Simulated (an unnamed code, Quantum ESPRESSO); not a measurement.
# Work function of Pd(100), 7 layers, part 4 of 6

How much energy does it take to lift an electron out of Pd(100), 7 layers, and how far do the settings matter?

Quantum ESPRESSO 7.5; plane-wave DFT, PBE, GBRV ultrasoft pseudopotentials; cross-check by the unnamed code with PAW datasets.

So far. Step 8 (Ground state: open boundaries by the effective …): The upper level is 5.124 eV against 5.123 eV from the periodic run.

### 9. Ground state: rev-vdW-DF2, GBRV ultrasoft

Next, another level on the same atoms.

Level of this step: plane-wave DFT, rev-vdW-DF2, GBRV ultrasoft pseudopotentials made under PBE (Quantum ESPRESSO 7.5). input_dft overrides the functional of the files.

Contents of gbrv-vdw-df2-b86r.in:

```
&control
  prefix = 'gbrv-vdw-df2-b86r'
  outdir = './out'
  pseudo_dir = './pseudo'
  calculation = 'scf'
  tprnfor = .true.
/
&system
  ibrav = 0
  nat = 7
  ntyp = 1
  ecutwfc = 40
  ecutrho = 200
  input_dft = 'vdw-df2-b86r'
  occupations = 'smearing'
  smearing = 'mv'
  degauss = 0.02
/
&electrons
  conv_thr = 1e-07
  mixing_beta = 0.4
  electron_maxstep = 120
  mixing_mode = 'local-TF'
/
ATOMIC_SPECIES
  Pd  106.4200  pd_pbe_v1.4.uspp.F.UPF
CELL_PARAMETERS angstrom
  2.75064537881567 0.00000000000000 0.00000000000000
  0.00000000000000 2.75064537881567 0.00000000000000
  0.00000000000000 0.00000000000000 27.67000000000000
ATOMIC_POSITIONS crystal
  Pd  0.000000000000 0.000000000000 0.285139742700
  Pd  0.500000000000 0.500000000000 0.357044993000
  Pd  0.000000000000 0.000000000000 0.429707264200
  Pd  0.500000000000 0.500000000000 0.500000000000
  Pd  0.000000000000 0.000000000000 0.570292735800
  Pd  0.500000000000 0.500000000000 0.642955007000
  Pd  0.000000000000 0.000000000000 0.714860257300
K_POINTS automatic
  10 10 1 0 0 0
```

Started as:

```
OMP_NUM_THREADS=1 mpirun -n 8 pw.x -nk 4 -in gbrv-vdw-df2-b86r.in > gbrv-vdw-df2-b86r.out
```

Log:

```text
[banner, memory and clock lines left out]
Program PWSCF v.7.5 starts
[citation notice left out]

[...]
Message from routine setup:
[...]
bravais-lattice index     =            0
     lattice parameter (alat)  =       5.1980  a.u.
     unit-cell volume          =    1412.7814 (a.u.)^3
     number of atoms/cell      =            7
     number of atomic types    =            1
     number of electrons       =       112.00
     number of Kohn-Sham states=           67
     kinetic-energy cutoff     =      40.0000  Ry
     charge density cutoff     =     200.0000  Ry
     scf convergence threshold =      1.0E-07
     mixing beta               =       0.4000
     number of iterations used =            8  local-TF  mixing
     Exchange-correlation= VDW-DF2-B86R
                           (   1   4  26   0   2   0   0)

[...]
PseudoPot. # 1 for Pd read from file:
     ./pseudo/pd_pbe_v1.4.uspp.F.UPF
     Pseudo is Ultrasoft + core correction, Zval = 16.0
     Generated by new atomic code, or converted to UPF format
     Using radial grid of  887 points,  6 beta functions with:
                l(1) =   0
                l(2) =   0
                l(3) =   1
                l(4) =   1
                l(5) =   2
                l(6) =   2
     Q(r) pseudized with  8 coefficients,  rinner =    1.130   1.130   1.130
                                                       1.130   1.130

     atomic species   valence    mass     pseudopotential
     Pd               16.00   106.42000     Pd( 1.00)

     16 Sym. Ops., with inversion, found

[...]
number of k points=    21  Marzari-Vanderbilt smearing, width (Ry)=  0.0200
[...]
Dense  grid:    67511 G-vectors     FFT dimensions: (  24,  24, 240)

     Smooth grid:    48415 G-vectors     FFT dimensions: (  24,  24, 216)

     Initial potential from superposition of free atoms

     starting charge     108.5000, renormalised to     112.0000

     negative rho (up, down):  5.408E-01 0.000E+00

     %%%%%%%%%%%%%%%%%%%%%%%%%%%%%%%%%%%%%%%%%%%%%%%%%%%%%%%%%%%%%%%%%%%%%%%%
     %                                                                      %
     % You are using vdW-DF, which was implemented by the Thonhauser group. %
     % possible and the two reviews that describe the various versions:     %
     %                                                                      %
     %                                                                      %
     % If you are calculating stress with vdW-DF, please also cite:         %
     %                                                                      %
     %                                                                      %
     %%%%%%%%%%%%%%%%%%%%%%%%%%%%%%%%%%%%%%%%%%%%%%%%%%%%%%%%%%%%%%%%%%%%%%%%

     %%%%%%%%%%%%%%%%%%%%%%%%%%%%%%%%%%%%%%%%%%%%%%%%%%%%%%%%%%%%%%%%%%%%%%%%
     %                                                                      %
     %  vdW-DF NEWS:                                                        %
     %                                                                      %
     %  * vdW-DF3 is now available. DOI: 10.1021/acs.jctc.0c00471           %
     %    use with input_dft = 'vdW-DF3-opt1' or 'vdW-DF3-opt2'             %
     %                                                                      %
     %  * Unscreened and range-separated hybrid vdW-DF-cx functionals       %
     %    DOI: 10.1063/1.4986522 and 10.1088/1361-648X/ac2ad2               %
     %    use with input_dft = 'vdW-DF-cx0'    and 'vdW-DF-ahcx'            %
     %  * Unscreened and range-separated hybrid vdW-DF2-b86r functionals    %
     %    DOI: 10.1063/1.4986522 and DOI: 10.1103/PhysRevX.12.041003        %
     %    use with input_dft = 'vdW-DF2-br0' and 'vdW-DF2-ahbr'             %
     %                                                                      %
     %%%%%%%%%%%%%%%%%%%%%%%%%%%%%%%%%%%%%%%%%%%%%%%%%%%%%%%%%%%%%%%%%%%%%%%%

     Starting wfcs are   84 randomized atomic wfcs

     Self-consistent Calculation

     iteration #  1     ecut=    40.00 Ry     beta= 0.40
     Davidson diagonalization with overlap
     ethr =  1.00E-02,  avg # of iterations =  7.1

     negative rho (up, down):  5.366E-01 0.000E+00

     total energy              =   -1390.75738864 Ry
     estimated scf accuracy    <      33.32797896 Ry

     iteration #  2     ecut=    40.00 Ry     beta= 0.40
[...]
negative rho (up, down):  5.244E-01 0.000E+00

[...]
total energy              =   -1391.11926954 Ry
     estimated scf accuracy    <       2.55934703 Ry

     iteration #  3     ecut=    40.00 Ry     beta= 0.40
[...]
negative rho (up, down):  5.302E-01 0.000E+00

[...]
total energy              =   -1391.14028397 Ry
     estimated scf accuracy    <       1.35598613 Ry

     iteration #  4     ecut=    40.00 Ry     beta= 0.40
[...]
negative rho (up, down):  5.300E-01 0.000E+00

[...]
total energy              =   -1391.17687586 Ry
     estimated scf accuracy    <       0.28237170 Ry

     iteration #  5     ecut=    40.00 Ry     beta= 0.40
[...]
negative rho (up, down):  5.336E-01 0.000E+00

[...]
total energy              =   -1391.18873345 Ry
     estimated scf accuracy    <       0.02655814 Ry

     iteration #  6     ecut=    40.00 Ry     beta= 0.40
[...]
negative rho (up, down):  5.443E-01 0.000E+00

[...]
total energy              =   -1391.18893775 Ry
     estimated scf accuracy    <       0.00647761 Ry

[...]
iteration # 11     ecut=    40.00 Ry     beta= 0.40
[...]
negative rho (up, down):  5.438E-01 0.000E+00

[...]
total energy              =   -1391.18936906 Ry
     estimated scf accuracy    <       0.00001776 Ry

     iteration # 12     ecut=    40.00 Ry     beta= 0.40
[...]
negative rho (up, down):  5.440E-01 0.000E+00

[...]
total energy              =   -1391.18937448 Ry
     estimated scf accuracy    <       0.00000391 Ry

     iteration # 13     ecut=    40.00 Ry     beta= 0.40
[...]
negative rho (up, down):  5.440E-01 0.000E+00

[...]
total energy              =   -1391.18937365 Ry
     estimated scf accuracy    <       0.00000103 Ry

     iteration # 14     ecut=    40.00 Ry     beta= 0.40
[...]
negative rho (up, down):  5.440E-01 0.000E+00

[...]
End of self-consistent calculation

          k = 0.0000 0.0000 0.0000 (  6081 PWs)   bands (ev):

   -43.5650 -43.4689 -43.3672 -43.3515 -43.3515 -43.3014 -43.3014 -43.2895
   -43.2492 -43.2492 -43.2348 -43.1991 -43.1991 -43.1950 -43.1950 -42.8215
   -42.8215 -42.8215 -42.8215 -42.7160 -42.7160  -0.4320   0.2739   1.0676
     1.2122   1.4709   1.5174   1.8213   1.9861   2.0145   2.1520   2.5601
     3.0158   3.3112   3.4818   3.7540   3.7540   4.1699   4.1699   4.6221
     4.6303   4.6303   4.6676   4.9307   5.0500   5.2139   5.2139   5.2980
     5.5380   5.5905   5.7430   5.8676   5.8676   5.9578   6.2044   6.3418
     6.3418   6.3979   6.4228   6.6177   6.6177   7.0286   8.2907   9.1861
    11.1417  11.5724  12.4776

          k = 0.0000 0.1000 0.0000 (  6065 PWs)   bands (ev):

   -43.5575 -43.4730 -43.3851 -43.3629 -43.3468 -43.3126 -43.3012 -43.2987
   -43.2505 -43.2489 -43.2481 -43.2176 -43.2101 -43.1981 -43.1946 -42.8419
   -42.8419 -42.8201 -42.8201 -42.7142 -42.7142  -0.1974   0.4853   1.2481
     1.3550   1.6199   1.6616   1.9667   2.1321   2.1358   2.3208   2.6806
     3.0979   3.3698   3.5849   3.7141   3.8093   4.0444   4.1205   4.1701
     4.4923   4.5631   4.9044   4.9044   5.0397   5.0489   5.1042   5.2364
     5.4805   5.5131   5.5724   5.7307   5.7578   5.9833   6.0502   6.1286
     6.2947   6.3033   6.4147   6.4793   6.6109   7.6945   8.9306   9.9463
    11.3522  11.8168  12.6868

[...]
the Fermi energy is     6.4347 ev

!    total energy              =   -1391.18937365 Ry
     estimated scf accuracy    <       0.00000005 Ry
     smearing contrib. (-TS)   =       0.00132259 Ry
     internal energy E=F+TS    =   -1391.19069624 Ry

     The total energy is F=E-TS. E is the sum of the following terms:
     one-electron contribution =  -13172.98525123 Ry
     hartree contribution      =    6633.67595470 Ry
     xc contribution           =    -219.65688629 Ry
     ewald contribution        =    5367.77548659 Ry

     convergence has been achieved in  14 iterations

     negative rho (up, down):  5.440E-01 0.000E+00

     Forces acting on atoms (cartesian axes, Ry/au):

     atom    1 type  1   force =     0.00000000    0.00000000    0.00654720
     atom    2 type  1   force =     0.00000000    0.00000000    0.00036137
     atom    3 type  1   force =     0.00000000    0.00000000   -0.01374273
     atom    4 type  1   force =     0.00000000    0.00000000    0.00000000
     atom    5 type  1   force =     0.00000000    0.00000000    0.01374273
     atom    6 type  1   force =     0.00000000    0.00000000   -0.00036137
     atom    7 type  1   force =     0.00000000    0.00000000   -0.00654720

     Total force =     0.021534     Total SCF correction =     0.000944

[...]
```

Numbers from this step:

| Item | Value |
| --- | --- |
| free energy | -18928.0957 eV |
| Fermi energy | 6.435 eV |

### 10. Electrostatic potential

Contents of gbrv-vdw-df2-b86r.pot.in:

```
&inputpp
  prefix = 'gbrv-vdw-df2-b86r'
  outdir = './out'
  filplot = 'gbrv-vdw-df2-b86r.pot.dat'
  plot_num = 11
/
```

Started as:

```
OMP_NUM_THREADS=1 mpirun -n 8 pp.x -in gbrv-vdw-df2-b86r.pot.in > gbrv-vdw-df2-b86r.pot.out
```

Read from the output:

| Item | Value |
| --- | --- |
| work function of the upper face | 5.427 eV |
| slope of the potential above | 2.40e-4 eV/Å |
| upper vacuum line continued to the top atoms, over the Fermi level | 5.425 eV |
| work function of the lower face | 5.427 eV |
| slope of the potential below | -1.69e-4 eV/Å |
| lower vacuum line continued to the bottom atoms, over the Fermi level | 5.426 eV |

The upper face goes from 5.123 eV (PBE, GBRV) to 5.427 eV, a change of +0.303 eV.

### 11. SCF with pw.x: vdW-DF-cx, GBRV ultrasoft

Level of this step: plane-wave DFT, vdW-DF-cx, GBRV ultrasoft pseudopotentials made under PBE (Quantum ESPRESSO 7.5). input_dft overrides the functional of the files.

gbrv-vdw-df-cx.in is the input of step 9 with these lines changed:

```diff
@@ -1,3 +1,3 @@
 &control
-  prefix = 'gbrv-vdw-df2-b86r'
+  prefix = 'gbrv-vdw-df-cx'
   outdir = './out'
@@ -13,3 +13,3 @@
   ecutrho = 200
-  input_dft = 'vdw-df2-b86r'
+  input_dft = 'vdw-df-cx'
   occupations = 'smearing'
```

Started as:

```
OMP_NUM_THREADS=1 mpirun -n 8 pw.x -nk 4 -in gbrv-vdw-df-cx.in > gbrv-vdw-df-cx.out
```

Log:

```text
[banner, memory and clock lines left out]
Program PWSCF v.7.5 starts
[citation notice left out]

[...]
Message from routine setup:
[...]
bravais-lattice index     =            0
     lattice parameter (alat)  =       5.1980  a.u.
     unit-cell volume          =    1412.7814 (a.u.)^3
     number of atoms/cell      =            7
     number of atomic types    =            1
     number of electrons       =       112.00
     number of Kohn-Sham states=           67
     kinetic-energy cutoff     =      40.0000  Ry
     charge density cutoff     =     200.0000  Ry
     scf convergence threshold =      1.0E-07
     mixing beta               =       0.4000
     number of iterations used =            8  local-TF  mixing
     Exchange-correlation= VDW-DF-CX
                           (   1   4  27   0   1   0   0)

[...]
PseudoPot. # 1 for Pd read from file:
     ./pseudo/pd_pbe_v1.4.uspp.F.UPF
     Pseudo is Ultrasoft + core correction, Zval = 16.0
     Generated by new atomic code, or converted to UPF format
     Using radial grid of  887 points,  6 beta functions with:
                l(1) =   0
                l(2) =   0
                l(3) =   1
                l(4) =   1
                l(5) =   2
                l(6) =   2
     Q(r) pseudized with  8 coefficients,  rinner =    1.130   1.130   1.130
                                                       1.130   1.130

     atomic species   valence    mass     pseudopotential
     Pd               16.00   106.42000     Pd( 1.00)

     16 Sym. Ops., with inversion, found

[...]
number of k points=    21  Marzari-Vanderbilt smearing, width (Ry)=  0.0200
[...]
Dense  grid:    67511 G-vectors     FFT dimensions: (  24,  24, 240)

     Smooth grid:    48415 G-vectors     FFT dimensions: (  24,  24, 216)

     Initial potential from superposition of free atoms

     starting charge     108.5000, renormalised to     112.0000

     negative rho (up, down):  5.408E-01 0.000E+00

     %%%%%%%%%%%%%%%%%%%%%%%%%%%%%%%%%%%%%%%%%%%%%%%%%%%%%%%%%%%%%%%%%%%%%%%%
     %                                                                      %
     % You are using vdW-DF, which was implemented by the Thonhauser group. %
     % possible and the two reviews that describe the various versions:     %
     %                                                                      %
     %                                                                      %
     % If you are calculating stress with vdW-DF, please also cite:         %
     %                                                                      %
     %                                                                      %
     %%%%%%%%%%%%%%%%%%%%%%%%%%%%%%%%%%%%%%%%%%%%%%%%%%%%%%%%%%%%%%%%%%%%%%%%

     %%%%%%%%%%%%%%%%%%%%%%%%%%%%%%%%%%%%%%%%%%%%%%%%%%%%%%%%%%%%%%%%%%%%%%%%
     %                                                                      %
     %  vdW-DF NEWS:                                                        %
     %                                                                      %
     %  * vdW-DF3 is now available. DOI: 10.1021/acs.jctc.0c00471           %
     %    use with input_dft = 'vdW-DF3-opt1' or 'vdW-DF3-opt2'             %
     %                                                                      %
     %  * Unscreened and range-separated hybrid vdW-DF-cx functionals       %
     %    DOI: 10.1063/1.4986522 and 10.1088/1361-648X/ac2ad2               %
     %    use with input_dft = 'vdW-DF-cx0'    and 'vdW-DF-ahcx'            %
     %  * Unscreened and range-separated hybrid vdW-DF2-b86r functionals    %
     %    DOI: 10.1063/1.4986522 and DOI: 10.1103/PhysRevX.12.041003        %
     %    use with input_dft = 'vdW-DF2-br0' and 'vdW-DF2-ahbr'             %
     %                                                                      %
     %%%%%%%%%%%%%%%%%%%%%%%%%%%%%%%%%%%%%%%%%%%%%%%%%%%%%%%%%%%%%%%%%%%%%%%%

     Starting wfcs are   84 randomized atomic wfcs

     Self-consistent Calculation

     iteration #  1     ecut=    40.00 Ry     beta= 0.40
     Davidson diagonalization with overlap
     ethr =  1.00E-02,  avg # of iterations =  7.2

     negative rho (up, down):  5.364E-01 0.000E+00

     total energy              =   -1389.76502695 Ry
     estimated scf accuracy    <      36.31632390 Ry

     iteration #  2     ecut=    40.00 Ry     beta= 0.40
[...]
negative rho (up, down):  5.220E-01 0.000E+00

[...]
total energy              =   -1390.18459253 Ry
     estimated scf accuracy    <       2.71485429 Ry

     iteration #  3     ecut=    40.00 Ry     beta= 0.40
[...]
negative rho (up, down):  5.270E-01 0.000E+00

[...]
total energy              =   -1390.20247677 Ry
     estimated scf accuracy    <       1.34927400 Ry

     iteration #  4     ecut=    40.00 Ry     beta= 0.40
[...]
negative rho (up, down):  5.270E-01 0.000E+00

[...]
total energy              =   -1390.23707864 Ry
     estimated scf accuracy    <       0.33397473 Ry

     iteration #  5     ecut=    40.00 Ry     beta= 0.40
[...]
negative rho (up, down):  5.328E-01 0.000E+00

[...]
total energy              =   -1390.25148677 Ry
     estimated scf accuracy    <       0.03265702 Ry

     iteration #  6     ecut=    40.00 Ry     beta= 0.40
[...]
negative rho (up, down):  5.437E-01 0.000E+00

[...]
total energy              =   -1390.25179374 Ry
     estimated scf accuracy    <       0.00933301 Ry

[...]
iteration # 12     ecut=    40.00 Ry     beta= 0.40
[...]
negative rho (up, down):  5.444E-01 0.000E+00

[...]
total energy              =   -1390.25191026 Ry
     estimated scf accuracy    <       0.00003829 Ry

     iteration # 13     ecut=    40.00 Ry     beta= 0.40
[...]
negative rho (up, down):  5.440E-01 0.000E+00

[...]
total energy              =   -1390.25194818 Ry
     estimated scf accuracy    <       0.00000711 Ry

     iteration # 14     ecut=    40.00 Ry     beta= 0.40
[...]
negative rho (up, down):  5.440E-01 0.000E+00

[...]
total energy              =   -1390.25195321 Ry
     estimated scf accuracy    <       0.00000044 Ry

     iteration # 15     ecut=    40.00 Ry     beta= 0.40
[...]
negative rho (up, down):  5.440E-01 0.000E+00

[...]
End of self-consistent calculation

          k = 0.0000 0.0000 0.0000 (  6081 PWs)   bands (ev):

   -43.5037 -43.4072 -43.3055 -43.2891 -43.2891 -43.2389 -43.2389 -43.2274
   -43.1866 -43.1866 -43.1724 -43.1365 -43.1365 -43.1323 -43.1323 -42.7558
   -42.7558 -42.7558 -42.7558 -42.6515 -42.6515  -0.4333   0.2733   1.0695
     1.2373   1.5014   1.5368   1.8528   1.9985   2.0327   2.1844   2.5940
     3.0518   3.3489   3.5214   3.7948   3.7948   4.2116   4.2116   4.6609
     4.6723   4.6723   4.7106   4.9765   5.0971   5.2569   5.2569   5.3475
     5.5883   5.6263   5.7937   5.9118   5.9118   6.0086   6.2555   6.3874
     6.3874   6.4496   6.4746   6.6646   6.6646   7.0738   8.3422   9.2078
    10.9348  11.3736  12.3019

          k = 0.0000 0.1000 0.0000 (  6065 PWs)   bands (ev):

   -43.4961 -43.4113 -43.3233 -43.3006 -43.2845 -43.2505 -43.2388 -43.2362
   -43.1882 -43.1862 -43.1855 -43.1550 -43.1475 -43.1354 -43.1319 -42.7763
   -42.7763 -42.7544 -42.7544 -42.6497 -42.6497  -0.1986   0.4850   1.2508
     1.3809   1.6501   1.6826   1.9969   2.1501   2.1546   2.3494   2.7130
     3.1332   3.4071   3.6245   3.7544   3.8503   4.0856   4.1603   4.2119
     4.5291   4.6055   4.9479   4.9484   5.0835   5.0874   5.1523   5.2854
     5.5289   5.5563   5.6197   5.7688   5.8073   6.0315   6.0933   6.1779
     6.3457   6.3526   6.4626   6.5272   6.6587   7.7449   8.9796   9.9649
    11.1471  11.6247  12.5125

[...]
the Fermi energy is     6.4814 ev

!    total energy              =   -1390.25195349 Ry
     estimated scf accuracy    <       0.00000004 Ry
     smearing contrib. (-TS)   =       0.00119601 Ry
     internal energy E=F+TS    =   -1390.25314950 Ry

     The total energy is F=E-TS. E is the sum of the following terms:
     one-electron contribution =  -13172.95981932 Ry
     hartree contribution      =    6633.53703260 Ry
     xc contribution           =    -218.60584936 Ry
     ewald contribution        =    5367.77548659 Ry

     convergence has been achieved in  15 iterations

     negative rho (up, down):  5.440E-01 0.000E+00

     Forces acting on atoms (cartesian axes, Ry/au):

     atom    1 type  1   force =     0.00000000    0.00000000    0.01384078
     atom    2 type  1   force =     0.00000000    0.00000000    0.00027780
     atom    3 type  1   force =     0.00000000    0.00000000   -0.01336144
     atom    4 type  1   force =     0.00000000    0.00000000    0.00000000
     atom    5 type  1   force =     0.00000000    0.00000000    0.01336144
     atom    6 type  1   force =     0.00000000    0.00000000   -0.00027780
     atom    7 type  1   force =     0.00000000    0.00000000   -0.01384078

     Total force =     0.027209     Total SCF correction =     0.001440

[...]
```

Read from the output:

* free energy: -18915.3414 eV
* Fermi energy: 6.481 eV

### 12. Potential by pp.x

Contents of gbrv-vdw-df-cx.pot.in:

```
&inputpp
  prefix = 'gbrv-vdw-df-cx'
  outdir = './out'
  filplot = 'gbrv-vdw-df-cx.pot.dat'
  plot_num = 11
/
```

Started as:

```
OMP_NUM_THREADS=1 mpirun -n 8 pp.x -in gbrv-vdw-df-cx.pot.in > gbrv-vdw-df-cx.pot.out
```

Numbers from this step:

| Property | Result |
| --- | --- |
| work function of the upper face | 5.314 eV |
| slope of the potential above | 2.66e-4 eV/Å |
| upper vacuum line continued to the top atoms, over the Fermi level | 5.313 eV |
| work function of the lower face | 5.314 eV |
| slope of the potential below | -1.87e-4 eV/Å |
| lower vacuum line continued to the bottom atoms, over the Fermi level | 5.313 eV |

The upper face goes from 5.123 eV (PBE, GBRV) to 5.314 eV, a change of +0.191 eV.

(Continued in part 5 of 6.)

[Logs are printed without paths, hosts, clocks, repeated set-up lines and the standing remarks that a program may print on its own settings, such as how far it seeks lower states.]

[Hosts, paths, dates, database ids (printed as entryN), source tags and the programs' standing remarks are cut or masked in the printed files.]

[Maps of the electrostatic potential energy from the unnamed code leave out the sawtooth potential of an applied field or a dipole correction, so their vacuum need not be flat; planar profiles and work functions include it.]
